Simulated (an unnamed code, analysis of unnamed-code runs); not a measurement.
# BaZrO3 (Pm-3m): a line between two O sites for an added hole, part 3 of 3

Aim: the energy barrier that a trapped hole meets when it moves from one O atom to another one nearby in BaZrO3 (Pm-3m). The model is a cell of 80 host atoms.

unnamed code; plane-wave PAW DFT, PBEsol+U; relaxation of all atoms of a supercell at fixed charge in a uniform background; PAW set soft_1.

So far. Step 2 (The cell without the carrier): The largest displacement from an ideal site is 0.247 Å. The cell has lost symmetry on the way: at this sampling the host distorts without any carrier, the carrier can change that, and the distances below mix its own distortion with the host's. Step 3 (The hole on the first site): The largest changes of the moments are 0.84 μB on O55, 0.02 μB on O58 and 0.02 μB on O67. The largest part sits on the chosen site.

## (4) The hole on the second site

The same start is made on the second site, to get the end of the hop.

Contents of B.relax/input.yaml:

```yaml
crystal:
  lattice:
    - [0.0, 8.36143309, 8.36143309]
    - [8.36143309, 0.0, 8.36143309]
    - [8.36143309, 8.36143309, 0.0]
  atoms:
    - { symbol: Ba, position: [-0.000831, 0.000209, 0.00012] }
    - { symbol: Ba, position: [0.251018, 0.248998, 0.250027] }
[... 1 atom line left out ...]
    - { symbol: Zr, position: [0.387055, 0.362598, 0.363246] }
[... 7 atom lines left out ...]
    - { symbol: Ba, position: [0.250923, 0.24883, 0.75019] }
[... 27 atom lines left out ...]
    - { symbol: O, position: [0.26344, 0.503441, 0.496308], spin: 1.0 }
[... 14 atom lines left out ...]
    - { symbol: O, position: [0.492588, 0.232752, 0.507699] }
[... 11 atom lines left out ...]
    - { symbol: O, position: [0.52025, 0.479407, 0.25397] }
[... 3 atom lines left out ...]
    - { symbol: Ba, position: [0.499145, 0.50025, 0.50018] }
[... 8 atom lines left out ...]
    - { symbol: O, position: [0.763149, 0.504418, 0.495357] }
total_charge: 1
basis:
  ecutwfc: 420
  xc_grid: 2
hamiltonian:
  xc: pbesol
  hubbard:
    sites: [{ species: O, l: p, u_eff: 7.0 }]
    projectors: ortho-atomic
  pseudopotentials: { kind: paw, paw: { folder: soft_1 }, xc_functional: pbe }
kpoints:
  mp_grid: { grid: [1, 1, 1] }
magnetization:
  spin_polarized: true
  initial_magnetization: 1
  spin_locking: { lock_magnetization: hard }
scf:
  occupations: { method: fermi_dirac, width: 0.01 }
  max_iter: 120
  lower_state_search: "off"
output:
  forces: true
relax:
  f_tol: 0.015
  max_steps: 70
  escape_saddle: false
checkpoint:
  write: "../B.relax.run"
  compress: false
  write_wavefunctions: true
  write_every: 100000
```

Command:

```bash
dft run input.yaml --threads 8 --pin off --max-ram 17899MiB --backend cpu --events-out ev --progress --plain --runs-dir out
```

Numbers of over 12 decimals in the logs are rounded to 6 here.

The program printed:

```text
[...]
Crystal: 80 atoms, lattice volume = 1169.155 Å³
Basis set: ecut = 420 eV, 22995 PW (Γ), exchange–correlation on 160×160×160 points (8 copies of the dense FFT grid, shifted against one another)
Bands: 400, of which v1, the nominal top of the filled ones, is band 320 counted from 1 (319 counted from 0)
Symmetry: 1 space group operations
[...]
k-points: 1
[...]
Starting moments: Σ|m| = 1 μB on 1 of 80 sites
[...]
SCF iter   1: F=—  HF=-186780.122314 eV  |F-HF|=—  |Δ(HF+E_count)|=         —  Δρ=2.47e-2 (↑2.36e-2 ↓2.47e-2)  dr2=2.44e1  dr2_m=8.18e-2  M=1.000 μB ∫|m|=1.227 μB  β_m=0.30  ethr=3.10e-3  ⟨swp⟩=6.0  Hψ=3368  notcnv=0  defer=62
[...]
F+E_penalty+E_count = -186820.42071600 eV   max|allowed force component| = 1.253e-2 eV/Å
  atoms:
    - { symbol: Ba, position: [0.002091, -0.000504, 0.000252] }
    - { symbol: Ba, position: [0.247061, 0.247676, 0.246778] }
    [... 1 atom left out ...]
    - { symbol: Zr, position: [0.382741, 0.364646, 0.365917] }
[...]
- { symbol: Ba, position: [0.249593, 0.243657, 0.755952] }
[...]
- { symbol: O, position: [0.235986, 0.267463, 0.515946] }
[...]
- { symbol: O, position: [0.238992, 0.510877, 0.263230] }
[...]
- { symbol: O, position: [0.272127, 0.497442, 0.502323] }
[...]
- { symbol: Zr, position: [0.624563, 0.125366, 0.624409] }
    [... 1 atom left out ...]
    - { symbol: O, position: [0.512929, 0.236047, 0.485437] }
    [... 3 atoms left out ...]
    - { symbol: O, position: [0.477499, 0.255883, 0.743863] }
    [... 7 atoms left out ...]
    - { symbol: O, position: [0.506593, 0.489403, 0.244611] }
    [... 3 atoms left out ...]
    - { symbol: Ba, position: [0.509888, 0.498907, 0.500724] }
    [... 9 atoms left out ...]
[key lines of the parts left out:]
SCF converged after 6 iterations
Magnetization: 1.0000 μB (320.0000 up, 319.0000 down)
Free energy (F): -186820.420716 eV
Fermi energy:    9.530907 (↑ 10.176946, ↓ 9.528003) eV
```

It took 12 min on 8 threads of Arm Neoverse V1, shared host; peak memory 2.9 GiB.

Distances from O40 without and with the hole:

| atom | without (Å) | with (Å) |
| --- | --- | --- |
| Zr33 | 2.10 | 2.27 |
| Zr4 | 2.10 | 2.27 |
| Ba71 | 2.79 | 2.81 |
| O37 | 2.97 | 2.87 |
| O18 | 2.98 | 2.87 |

The largest changes of the moments are 0.84 μB on O40, 0.02 μB on O37 and 0.02 μB on O18. The largest part sits on the chosen site.

## (5) Points on the line between the two structures

All atoms move on the straight line between the two relaxed structures, 7.52 amu^1/2 Å long in mass-weighted terms. Each point starts from the state of the point before, once from either end, so that both localised states can be followed; the midpoint is also started with the carrier shared.

Contents of A.x0500/input.yaml:

```yaml
crystal:
  lattice:
    - [0.0, 8.36143309, 8.36143309]
    - [8.36143309, 0.0, 8.36143309]
    - [8.36143309, 8.36143309, 0.0]
  atoms:
    - { symbol: Ba, position: [0.001288, -0.000687, 2.2e-05] }
    - { symbol: Ba, position: [0.247991, 0.248246, 0.247621] }
[... 1 atom line left out ...]
    - { symbol: Zr, position: [0.374331, 0.375307, 0.365625] }
[... 7 atom lines left out ...]
    - { symbol: Ba, position: [0.248211, 0.247368, 0.754662] }
[... 5 atom lines left out ...]
    - { symbol: O, position: [0.240533, 0.262805, 0.503178] }
[... 21 atom lines left out ...]
    - { symbol: O, position: [0.267553, 0.491855, 0.506933] }
[... 14 atom lines left out ...]
    - { symbol: O, position: [0.507696, 0.231841, 0.491602], spin: 1.0 }
[... 11 atom lines left out ...]
    - { symbol: O, position: [0.511135, 0.484808, 0.256331] }
[... 12 atom lines left out ...]
    - { symbol: O, position: [0.762875, 0.494067, 0.505446] }
total_charge: 1
basis:
  ecutwfc: 420
  xc_grid: 2
hamiltonian:
  xc: pbesol
  hubbard:
    sites: [{ species: O, l: p, u_eff: 7.0 }]
    projectors: ortho-atomic
  pseudopotentials: { kind: paw, paw: { folder: soft_1 }, xc_functional: pbe }
kpoints:
  mp_grid: { grid: [1, 1, 1] }
magnetization:
  spin_polarized: true
  initial_magnetization: 1
  spin_locking: { lock_magnetization: hard }
scf:
  occupations: { method: fermi_dirac, width: 0.01 }
  max_iter: 120
  lower_state_search: "off"
output:
  forces: true
  eigenvalues: true
  eigenstates: { localisation: true }
  write_density: true
  write_potential: true
  volumetric_format: npy
checkpoint:
  read: "../A.x0375.run"
  write: "../A.x0500.run"
  compress: false
  write_wavefunctions: true
  write_every: 100000
```

The program printed:

```text
[...]
Warning: checkpoint.read: the run can stay near the saved state's solution: 80 site(s) moved relative to the saved geometry (max |Δs| = 3.507e-3 fractional); [...]
[...]
Crystal: 80 atoms, lattice volume = 1169.155 Å³
Basis set: ecut = 420 eV, 22995 PW (Γ), exchange–correlation on 160×160×160 points (8 copies of the dense FFT grid, shifted against one another)
Bands: 400, of which v1, the nominal top of the filled ones, is band 320 counted from 1 (319 counted from 0)
Symmetry: 1 space group operations
[...]
k-points: 1
[...]
Starting moments: Σ|m| = 1 μB on 1 of 80 sites; this step starts from the density that it was given
[...]
SCF iter   1: F=—  HF=-186819.920473 eV  |F-HF|=—  |Δ(HF+E_count)|=         —  Δρ=1.77e-3 (↑1.23e-3 ↓1.77e-3)  dr2=5.24e-2  dr2_m=4.44e-3  M=1.000 μB ∫|m|=1.136 μB  β_m=0.30  ethr=8.20e-6  ⟨swp⟩=6.5  Hψ=5361  notcnv=0
[...]
spin=Collinear: Resta preconditioning applied to the charge; magnetization (m = ρ↑ − ρ↓) channel mixes plain (no charge-response kernel on spin).
SCF iter   2: F=—  HF=-186819.919389 eV  |F-HF|=—  |Δ(HF+E_count)|=   1.08e-3  Δρ=1.27e-3 (↑9.12e-4 ↓1.27e-3)  dr2=2.92e-2  dr2_m=2.27e-3  M=1.000 μB ∫|m|=1.137 μB  β_m=0.65  ethr=8.20e-6  ⟨swp⟩=2.0  Hψ=802  notcnv=0
[...]
SCF iter  31: F=—  HF=-186819.921406 eV  |F-HF|=—  |Δ(HF+E_count)|=   6.63e-7  Δρ=3.31e-5 (↑1.28e-6 ↓3.31e-5)  dr2=4.50e-6  dr2_m=2.95e-6  M=1.000 μB ∫|m|=1.141 μB  ethr=4.47e-11  ⟨swp⟩=4.5  Hψ=3726  notcnv=0
[...]
iteration 31: the SCF's residuals had fallen too slowly under its mixing. It goes on by minimising its free energy, and can end on another state than longer mixing would; [...]
SCF iter  32: F=—  HF=-186819.921425 eV  |F-HF|=—  |Δ(HF+E_count)|=   1.88e-5  Δρ=4.41e-6 (↑4.41e-6 ↓4.31e-6)  dr2=3.71e-7  dr2_m=1.16e-7  M=1.000 μB ∫|m|=1.141 μB  ethr=4.47e-11  ⟨swp⟩=3.0  Hψ=4444  notcnv=0
[...]
SCF iter  36: F=-186819.921467 eV  HF=-186819.921467 eV  |F-HF|=3.20e-9  |Δ(HF+E_count)|=    0.00e0  Δρ=5.01e-7 (↑2.75e-7 ↓5.01e-7)  dr2=6.53e-9  dr2_m=7.86e-10  M=1.000 μB ∫|m|=1.141 μB  ethr=1.02e-12  ⟨swp⟩=5.0  Hψ=4496  notcnv=0
SCF 1 converged in 36 iterations: F = -186819.921467 eV  dr2 = 6.53e-9
[...]
SCF converged after 36 iterations
Stability not told: the SCF's own minimisation came to no verdict on its close; the lowest value that the minimisation read is 3.2e-2 (residual 7.2e-4): no lower mode is shown, and none is ruled out
Magnetization: 1.0000 μB (320.0000 up, 319.0000 down)
Absolute magnetization: 1.1410 μB (∫|ρ↑−ρ↓|, with the PAW one-centre terms)
[...]
Per-site moments (μB) at R_I (Å): [(1.8307909420867623e-6, 1.134304), (-4.4980223267931635e-5, 1.133871), (-3.143234979560671e-5, 0.863425), [... 77 left out ...]
Free energy (F): -186819.921467 eV
[...]
Internal energy: -186819.921467 eV  (E = F + TS)
E sigma→0 (E₀):  -186819.921467 eV
Fermi energy:    9.180618 (↑ 10.317905, ↓ 9.178255) eV
[...]
--- Forces (eV/Å), atoms counted from 1 ---
  atom   1  Ba    -0.03124631     0.00533620     0.01086629
  atom   2  Ba     0.00612009    -0.03767518    -0.00131988
  [... 1 atom left out ...]
  atom   4  Zr     2.42223637    -2.03719963     0.12216319
  [... 7 atoms left out ...]
  atom  12  Ba     0.34623401    -0.48096843     0.19779257
  [... 5 atoms left out ...]
  atom  18  O     -0.43473054     0.28861648    -0.17873622
  [... 7 atoms left out ...]
  atom  26  O     -0.26172132     0.08486102    -0.02376245
  [... 13 atoms left out ...]
  atom  40  O     -0.42584085     0.21190215     0.05600017
  [... 12 atoms left out ...]
  atom  53  Zr     0.31893400     2.10356302    -0.00287984
  [... 1 atom left out ...]
  atom  55  O     -0.15948635     0.21990960    -0.00699995
  [... 3 atoms left out ...]
  atom  59  O     -0.42028281    -0.06050511    -0.00807497
  [... 7 atoms left out ...]
  atom  67  O     -0.41399859     0.41266084     0.05237890
  [... 3 atoms left out ...]
  atom  71  Ba     0.41826101    -0.59160462    -0.16585105
  [... 9 atoms left out ...]
  max |Σ_I F_I| component: 1.43e-5 eV/Å
--- Band table (eV) ---
[...]
Occupation matrices written to <dir>
```

The job ended after 3 min (8 threads; peak memory 3.5 GiB; 23 min of CPU time).

Reading the cycles: dr2 is the Hartree energy of the density residual (eV), the measure of convergence; HF is the Harris–Foulkes estimate of the energy, which meets the free energy F at convergence.

States next to the filling edge at the first k-point, on the run's own zero (eigenstates.tsv). The participation number counts the atoms that a state is spread over, of 80; bands count from 0.

| spin | band | energy (eV) | occupation | participation | largest share on | share |
| --- | --- | --- | --- | --- | --- | --- |
| down | 313 | 7.826 | 1.00 | 25.5 | O70 | 0.06 |
| down | 314 | 7.842 | 1.00 | 25.9 | O37 | 0.09 |
| down | 315 | 7.906 | 1.00 | 18.2 | O36 | 0.09 |
| down | 316 | 7.912 | 1.00 | 13.2 | O40 | 0.23 |
| down | 317 | 8.036 | 1.00 | 4.3 | O40 | 0.45 |
| down | 318 | 8.154 | 1.00 | 4.1 | O40 | 0.47 |
| down | 319 | 10.202 | 0.00 | 2.0 | O55 | 0.71 |
| down | 320 | 12.489 | 0.00 | 31.1 | Zr53 | 0.08 |
| down | 321 | 12.505 | 0.00 | 30.1 | Zr53 | 0.08 |
| down | 322 | 12.531 | 0.00 | 35.5 | Zr53 | 0.06 |
| down | 323 | 12.776 | 0.00 | 27.7 | Zr43 | 0.07 |
| up | 314 | 7.823 | 1.00 | 25.1 | O70 | 0.07 |
| up | 315 | 7.841 | 1.00 | 24.9 | O37 | 0.09 |
| up | 316 | 7.901 | 1.00 | 18.0 | O40 | 0.17 |
| up | 317 | 7.907 | 1.00 | 20.8 | O38 | 0.09 |
| up | 318 | 8.025 | 1.00 | 4.5 | O40 | 0.44 |
| up | 319 | 8.149 | 1.00 | 4.1 | O40 | 0.47 |
| up | 320 | 12.488 | 0.00 | 30.4 | Zr53 | 0.08 |
| up | 321 | 12.504 | 0.00 | 29.7 | Zr53 | 0.08 |
| up | 322 | 12.532 | 0.00 | 35.6 | Zr53 | 0.06 |
| up | 323 | 12.775 | 0.00 | 27.5 | Zr43 | 0.07 |
| up | 324 | 12.800 | 0.00 | 29.3 | Zr53 | 0.08 |

Under PBEsol+U (7 eV) at the zone centre alone, the highest filled state is spin down, spread over 4 of 80 atoms, and the lowest empty one, 2.05 eV above it, is spin down, spread over 2 of 80 atoms.

The largest moments in the atoms' spheres: O55 0.81, O67 0.03, O58 0.02, O18 0.02, O57 0.02, Ba51 0.01 μB.

Spin density in the ab plane at fractional z = 0.500, through the centre, with atoms of Ba and O within 0.45 Å of it.

Ten even steps from '0' (0.0 e/Å³) to '9' (1.5 e/Å³), each cell a mean:
```
000000000000000000000000000000000
000000000000000000000000000000000
000000000000000000000000000000000
000000000000000000000000000000000
000000000000000000000000000000000
000000000000000000000000000000000
000000000000000000000000000000000
000000000000000000000000000000000
000000000000000000000000000000000
000000000000000000000000000000000
000000000000000000000000000000000
000000000000000000000000000000000
000000000000000000000000000000000
000000000000000000000000000000000
000000000000000000000000000000000
000000000000000000000000000000000
000000000000000010000000000000000
000000000000000044100000000000000
000000000000000396100000000000000
000000000000000133000000000000000
000000000000000000000000000000000
000000000000000000000000000000000
000000000000000000000000000000000
000000000000000000000000000000000
```
Columns run along a (11.8 Å), rows up along b (11.8 Å). Atoms in or near the plane, at fractional coordinates: Ba at (0.00, 0.00), O at (0.00, 0.23), O at (0.24, 0.26), O at (0.27, 0.00), Ba at (0.00, 0.50), O at (0.01, 0.73), O at (0.24, 0.76), O at (0.27, 0.49), Ba at (0.50, 0.99), O at (0.51, 0.23), O at (0.74, 0.26), O at (0.77, 0.99), Ba at (0.50, 0.50), O at (0.50, 0.74) and more.

Valence density in the ab plane at fractional z = 0.500, through the centre, with atoms of Ba and O within 0.45 Å of it. It is the smooth field of the valence electrons, not physical close to the nuclei.

Ten even steps from '0' (0.1 e/Å³) to '9' (7.5 e/Å³), each cell a mean:
```
011000014741000110110000267200011
111000000110000011110000012100000
000000000000000000000000000000000
000000000000000000000000000000000
000000243100000110000014420000011
520000389400001474100015972000025
961000035410000288300001452000015
331000000100000013200000000000001
000000000000000000000000000000000
000000000000000000000000000000010
110000012100001111000001220000111
011000037720001100100002684000110
011000014751000110110000376200011
111000000120000011110000012100001
000000000000000000000000000000000
000000000000000000000000000000000
000000254100000100000014410000011
620000279510001463000016961000026
961000024310000278300001452000015
231000000000000013210000000000001
000000000000000000000000000000000
000000000000000000000000000000000
110000022100001111000001220000111
011000038720001101100001585100110
```
Columns run along a (11.8 Å), rows up along b (11.8 Å). Atoms in or near the plane, at fractional coordinates: Ba at (0.00, 0.00), O at (0.00, 0.23), O at (0.24, 0.26), O at (0.27, 0.00), Ba at (0.00, 0.50), O at (0.01, 0.73), O at (0.24, 0.76), O at (0.27, 0.49), Ba at (0.50, 0.99), O at (0.51, 0.23), O at (0.74, 0.26), O at (0.77, 0.99), Ba at (0.50, 0.50), O at (0.50, 0.74) and more.

Electrostatic potential energy in the ab plane at fractional z = 0.500, through the centre, with atoms of Ba and O within 0.45 Å of it. With pseudopotentials it is smooth inside the atoms' cores, unlike the true potential.

Ten even steps from '0' (-44 eV) to '9' (15 eV), each cell a mean:
```
001689984238985100047999632599841
323689999779998631147999987799986
877899999999999987678999999999999
999999999988899999999999998889999
999999546898899789999974479889998
379999521499998424899983126999963
137999863489999622589997435999984
657998999899999975699888989999998
999999999999998999999888999999899
799999999999986668999999999998656
258999976899963003689997679997410
015899952369973000168996324998400
002699984238997300037999533699740
324689999779999742247999987899985
877899999999999988778999999999999
999999999988999999999999998889999
999999535898899889999974479889987
369999621489998424899973137999953
137999974489998511488897446999984
657988899999999864588888989999998
999998889999998899999888999999889
789999999999887678999999999998766
157999966899863114789998679997410
004799942269972000268997324898510
```
Columns run along a (11.8 Å; values clipped at the 3rd and 97th percentile), rows up along b (11.8 Å). Atoms in or near the plane, at fractional coordinates: Ba at (0.00, 0.00), O at (0.00, 0.23), O at (0.24, 0.26), O at (0.27, 0.00), Ba at (0.00, 0.50), O at (0.01, 0.73), O at (0.24, 0.76), O at (0.27, 0.49), Ba at (0.50, 0.99), O at (0.51, 0.23), O at (0.74, 0.26), O at (0.77, 0.99), Ba at (0.50, 0.50), O at (0.50, 0.74) and more.

Free energies from the first end:

| started from | fraction | energy (eV) | moment change on O55 (μB) | on O40 (μB) |
| --- | --- | --- | --- | --- |
| first site | 0 | 0.000 | 0.84 | 0.00 |
| first site | 0.125 | 0.034 | 0.83 | 0.00 |
| first site | 0.25 | 0.133 | 0.82 | 0.00 |
| first site | 0.375 | 0.290 | 0.81 | 0.00 |
| first site | 0.5 | 0.500 | 0.81 | 0.00 |
| first site | 0.625 | 0.747 | 0.78 | 0.07 |
| second site | 0.875 | 0.034 | 0.00 | 0.83 |
| second site | 0.75 | 0.132 | 0.00 | 0.82 |
| second site | 0.625 | 0.288 | 0.00 | 0.82 |
| second site | 0.5 | 0.498 | 0.00 | 0.81 |
| second site | 0.375 | 0.758 | 0.00 | 0.80 |
| shared | 0.5 | 0.500 | 0.81 | 0.00 |
| second site | 1 | 0.000 | 0.00 | 0.84 |

## (6) Summary of results

```json
{"barrier forward": "0.50 eV", "barrier backward": "0.50 eV", "distance of the two sites without the carrier": "2.98 Å", "carrier at the midpoint": "on one site"}
```

On this line the hole must cross 0.50 eV to hop 2.98 Å; both ends have the same energy within 0.005 eV. At the midpoint the lowest state found keeps the carrier on one site, so the two localised curves cross in a cusp. This suggests weak coupling and a hop slower than the barrier alone implies, though U itself penalises the shared state. The start with the carrier shared fell onto one site. With an assumed attempt frequency of 1e13 per second the rate at 300 K would be 4e+04 per second for this barrier, if every crossing succeeded. A straight line need not be the lowest path, so the true barrier at this U can be lower, or higher if the ends can still break their symmetry. The neutral cell lost symmetry, so the energies belong to that distorted host. No run compares the localised hole with one spread in the band, so its binding is unknown and the barrier may exceed it. The program's search for lower electronic states was switched off in all runs, so that each state is followed; none is shown to be the lowest at its structure. No image-charge correction is applied; it nearly cancels along the line while the charge stays localised. Limits: sampling at the zone centre alone can move energies of charged and open-shell states by tenths of an eV or more in cells of this size; gap and trapping depend on the U chosen (O p 7.0 eV); spin–orbit coupling, which can matter with heavy atoms, is left out.

[Logs are printed without paths, hosts, clocks, repeated set-up lines and the standing remarks that a program may print on its own settings, such as how far it seeks lower states.]

[Hosts, paths, dates, database ids (printed as entryN), source tags and the programs' standing remarks are cut or masked in the printed files.]
